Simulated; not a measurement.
# Bands by layer and vacuum level of the (110) face of In (6-atom slab), part 3 of 3

Wanted: the bands by layer, the work function or ionisation potential, and valence spectra of the (110) face of In (6-atom slab).

DFT, PBE, plane-wave PAW, default files, scalar-relativistic (the session's first sound run).

So far, work function, upper face (eV): step 3 (relaxing the atoms, PBE) 3.89; step 4 (bands by layer, PBE) 3.88; step 5 (with spin–orbit coupling, PBE spin-orbit) 3.88.

### Step 6. Before relaxation

This step: DFT, PBE, plane-wave PAW, default files, scalar-relativistic.

The unrelaxed cell shows how much of the result comes from relaxation.

input.yaml reads:

```yaml
crystal:
  lattice:
    - [3.376906444, 0.0, 0.0]
    - [-3.1296723965, 3.3678438885, 0.0]
    - [0.0, 0.0, 25.4938085962]
  atoms:
    - { symbol: In, position: [1.0, 1.0, 0.725423529] }
    - { symbol: In, position: [1.0, 0.5, 0.635254117] }
    - { symbol: In, position: [1.0, 1.0, 0.545084706] }
    - { symbol: In, position: [1.0, 0.5, 0.454915294] }
    - { symbol: In, position: [1.0, 1.0, 0.364745883] }
    - { symbol: In, position: [1.0, 0.5, 0.274576471] }
kpoints:
  mp_grid: { grid: [16, 16, 1] }
scf:
  occupations: { method: fermi_dirac, width: 0.05 }
  n_extra_bands: 10
hamiltonian:
  xc: pbe
  pseudopotentials: { kind: paw }
output:
  forces: true
  write_potential: true
  volumetric_format: []
  efg: { contact_densities: true }
  dos:
    projected: true
    de: 0.05
    e_range: [-30, 12]
    method: { smearing: { sigma: 0.15, scheme: gaussian } }
  eigenstates:
    kpoints:
      - [0.5, 0.0, 0.0]
      - [0.45833333, 0.0, 0.0]
      - [0.41666667, 0.0, 0.0]
      - [0.375, 0.0, 0.0]
      - [0.33333333, 0.0, 0.0]
      - [0.29166667, 0.0, 0.0]
      # [... 30 more points ...]
      - [0.05555556, 0.05555556, 0.0]
      - [0.02777778, 0.02777778, 0.0]
    e_range: [-8.0, 4.0]
    unfold:
      supercell_matrix: [[1, 0, 0], [0, 1, 0], [0, 0, 1]]
      layers:
        axis: 3
        edges: [0.117676, 0.409831, 0.409931, 0.590069, 0.590169, 0.882324]
```

Launch:

```
$ dft run input.yaml --threads 2 --pin off --max-ram 6144MiB --backend cpu --events-out ev --progress --plain --runs-dir out
```

Wall time 49 s (2 threads of Arm Neoverse V1, shared host); peak memory 1 GiB.

This step gave:

```yaml
free_energy: -33586.5862 eV
energy_at_zero_smearing: -33586.5743 eV
smearing_term_ts: 0.02381 eV
fermi_energy: 3.768 eV
share_of_occupied_states_in_no_projected_shell: 0.0016 of the occupied states in the window
dos_at_the_fermi_level: 2.784 states/eV/cell
work_function_upper_face: 3.925 eV
work_function_lower_face: 3.925 eV
```

A(k,E), total over k along the path and E. Zero: Fermi level.

Ten even steps from '_' (0.02 eV⁻¹) to '@' (5.53 eV⁻¹), each cell a mean:
```
++==========--..::....::::==::==--------::..::==..::....::--
++--==::--==..__..----....__..::======::..--::..__..----....
====**====::______::..________------==::::::--______::..____
--==**++==::::....::__::....::..--==--::--....::....::__::..
::**##**==____......::::::==..::====::::..::::........::::--
--**--==--________..::..::..::..------::..--..______..::....
----::::....________--....__..--------::----..______..--....
++==::..__....____::----....::..====--::::--....____::----..
@@**--______..::::....::--==::::------::--..__..::::__::..--
@@++::::____________..::..__..--....::--::____________..::..
++::..__::____________::::..::::..::__..__..____________--..
--......__::..____..::..--==--__----..__....::..____::::..==
..::....____..::::..__..______..::----::--____..::::..__..__
..........__________..--____..==--..++++....__________..--__
__::........________....==--==--..::==--......________..::==
__::....__....__..::__::--==++::::..----..__....__..::__::--
____::....__..::::__....==++--....::::::....__..::..__....==
____::::..__________....--++--::::::__........________....==
____......::..____..__..::..::::::..__..::....______..__::::
____..::..__::::::....::..____..________::::__::::::....::..
______::....________::..________________......______......__
______..::....__..::....________________..::....__..::....__
```
Columns: k along the path (Å⁻¹) from 0 to 5.16 (not evenly spaced); rows upwards: E (eV) from -7.7 to 2.65.

Peaks of A(k,E) at the labelled points: for each region the eleven nearest the zero at most, each over 6 % of that point's highest, and the highest may be left out; weight and spread sum the levels within three half widths or 0.3 eV, so near peaks share levels. Peaks of the spectral function, the first 40 of 109 rows:

```csv
point,weight on,E (eV),A (1/eV),weight near the peak,rms spread of levels (eV)
"(½,0)",total,-2.76,3.114,3,0.165
"(½,0)",total,-2.44,5.174,3,0.165
"(½,0)",total,-1.74,6.888,6,0.187
"(½,0)",total,-1.52,7.021,7,0.264
"(½,0)",total,-1.1,4.029,4,0.248
"(½,0)",total,-0.1,2.647,1,0
"(½,0)",total,0.38,2.598,1,0
"(½,0)",total,1.16,2.723,1,0
"(½,0)",total,1.78,5.722,3,0.069
"(½,0)",total,2.6,4.493,2,0.011
"(½,0)",top,-2.44,1.619,0.846,0.153
"(½,0)",top,-1.82,2.181,2.011,0.202
"(½,0)",top,-1.46,2.531,2.104,0.25
"(½,0)",top,-1.1,1.58,1.678,0.24
"(½,0)",top,-0.1,0.892,0.336,0
"(½,0)",top,0.38,0.854,0.327,0
"(½,0)",top,1.16,0.885,0.327,0
"(½,0)",top,1.8,1.839,0.934,0.067
"(½,0)",top,2.6,1.759,0.792,0.011
"(½,0)",middle,-2.78,1.577,1.306,0.172
"(½,0)",middle,-2.44,1.933,1.306,0.172
"(½,0)",middle,-1.64,2.877,1.976,0.147
"(½,0)",middle,-0.88,1.009,0.472,0.106
"(½,0)",middle,-0.1,0.863,0.327,0
"(½,0)",middle,0.38,0.889,0.345,0
"(½,0)",middle,1.18,0.953,0.346,0
"(½,0)",middle,1.76,2.084,1.13,0.07
"(½,0)",middle,2.6,0.974,0.416,0.011
Γ,total,-6.64,2.173,1,0
Γ,total,-5.08,2.167,1,0
Γ,total,-3.22,2.159,1,0
Γ,total,-1.38,2.157,1,0
Γ,total,0.84,2.167,1,0
Γ,total,2.68,2.247,1,0
Γ,top,-6.64,0.713,0.328,0
Γ,top,-5.08,0.821,0.38,0
Γ,top,-3.22,0.767,0.355,0
Γ,top,-1.38,0.786,0.365,0
Γ,top,0.84,0.819,0.379,0
Γ,top,2.68,0.8,0.362,0
```

The planar mean, electrostatic potential oscillates, so the rows of the table below give means over windows of 2.27 Å about each position, cut where the curve ends. Its maxima inside the range that stand out by 2 % of the span (Å: eV): 8.2: -0.527, 10.5: -0.417, 12.7: -0.422, 15.0: -0.417, 17.3: -0.527. Its minima: 6.9: -9.35, 9.3: -9.39, 11.6: -9.50, 13.9: -9.50, 16.1: -9.39, 18.6: -9.35.

From the Fermi level. Planar mean, electrostatic potential against z; means over each step:

```csv
z (Å),"planar mean, electrostatic potential (eV)"
1.14,3.92
3.41,3.91
5.68,0.313
7.95,-5.12
10.22,-5.10
12.49,-5.14
14.76,-5.12
17.03,-5.13
19.30,-2.62
21.57,3.86
23.84,3.92
```

The two runs compared:

```csv
quantity,this run,base run,difference
"work function, upper face (eV)",3.925,3.8776,0.0474
"work function, lower face (eV)",3.925,3.8776,0.0474
DOS at the Fermi level (states/eV/cell),2.7836,3.0203,-0.237
```

The two runs differ clearly in the work function, upper face: 3.92 eV against 3.88 eV.

### Step 7. Another try

In this try the input is made faulty on purpose, to show what that does.

This step: DFT, PBE, plane-wave PAW, default files, scalar-relativistic; changed: scf.max_iter = 5.

input.yaml reads:

```yaml
crystal:
  lattice:
    - [3.376906444, 0.0, 0.0]
    - [-3.1296723965, 3.3678438885, 0.0]
    - [0.0, 0.0, 25.4938085962]
  atoms:
    - { symbol: In, position: [1.0, 1.0, 0.7295909429] }
    - { symbol: In, position: [1.0, 0.5, 0.6364694201] }
    - { symbol: In, position: [1.0, 1.0, 0.545084706] }
    - { symbol: In, position: [1.0, 0.5, 0.454915294] }
    - { symbol: In, position: [1.0, 1.0, 0.3635305799] }
    - { symbol: In, position: [1.0, 0.5, 0.2704090571] }
kpoints:
  mp_grid: { grid: [16, 16, 1] }
scf:
  occupations: { method: fermi_dirac, width: 0.05 }
  n_extra_bands: 11
  max_iter: 5
hamiltonian:
  xc: pbe
  pseudopotentials: { kind: paw }
output:
  forces: true
  write_potential: true
  volumetric_format: []
  dos:
    projected: true
    de: 0.05
    e_range: [-30, 12]
    method: { smearing: { sigma: 0.15, scheme: gaussian } }
```

Wall time 24 s (2 threads); peak memory 0.96 GiB.

Residual by cycle:

cycle, log10 residual and a bar from the least value:
```
        1       -0.5 ##############################
        2       -2.6 #################
        3       -2.7 ################
        4       -4.5 ####
        5       -5.1
```

The run stopped without converging, so none of its numbers is a property of the system.

After 5 cycles the residual stands at 7.5e-6. The cap of 5 cycles in the input ended the loop.

The program's message: “Error: did not converge after 5 iterations: dr2 = 7.48e-6 (threshold 1.00e-7), under the density mixer `msr1`, which `scf.mixing.algorithm: auto` chose by the deck's other keys (type `scf.mixing.algor …”

The fault put into the input: too few SCF iterations (scf.max_iter = 5).

### Step 8. Summary of results

```yaml
work_function: 3.88 eV
states_held_at_the_top: -1.45 eV at (½,0) (47 % on each face)
```

What this shows: The Fermi level of the (110) face of In (6-atom slab) lies 3.88 eV below the vacuum. 1 level of weight over 0.3 between −3.0 and 2.6 eV at the labelled points keeps to the outer layers (over 36 % in the top region, under 6 % in the middle), as surface states do (in so thin a slab a quantum-well level with a node in the middle can look the same); it lies at -1.45 eV ((½,0)). At 21.2 eV the valence spectrum has its highest listed peaks within 10.8 eV at 0.7 eV (In 5p), 2.1 eV (In 5p), 4.2 eV (In 5p), 4.8 eV (In 5p) and 5.7 eV (In 5p). At 1486.7 eV the valence spectrum has its highest listed peaks within 13 eV at 0.6 eV (In 5p), 2.8 eV (In 5s), 3.6 eV (In 5s), 4.1 eV (In 5s) and 4.7 eV (In 5s), and the deeper In 4d line at 14.5 eV is higher still (without the spin–orbit splitting that a measurement shows). The shell named is the one with most of the intensity, cross sections included, not always the one with most states there. In the main run, from 1486.7 eV towards hard X-rays the In 5s share grows by 16 points, as its cross section falls more slowly with photon energy than those of the shells it gains on. With spin-orbit coupling on, the work function stays within 0.02 eV. With the starting positions, the work function moves from 3.88 to 3.92 eV. Semilocal functionals put filled localised shells such as In 4d too near the top of the filled states. Small or evenly spaced maxima in the DOS and spectra can be ripples of the k-mesh or the slab's few quantum-well levels. The slab's own atoms span 11.7 Å, so bulk bands appear as a few quantum-well levels, and states of the two faces can mix.

[Logs are printed without paths, hosts, clocks, repeated set-up lines and the standing remarks that a program may print on its own settings, such as how far it seeks lower states.]

[Hosts, paths, dates, database ids (printed as entryN), source tags and the programs' standing remarks are cut or masked in the printed files.]

[Maps of the electrostatic potential energy from the program leave out the sawtooth potential of an applied field or a dipole correction, so their vacuum need not be flat; work functions include it.]
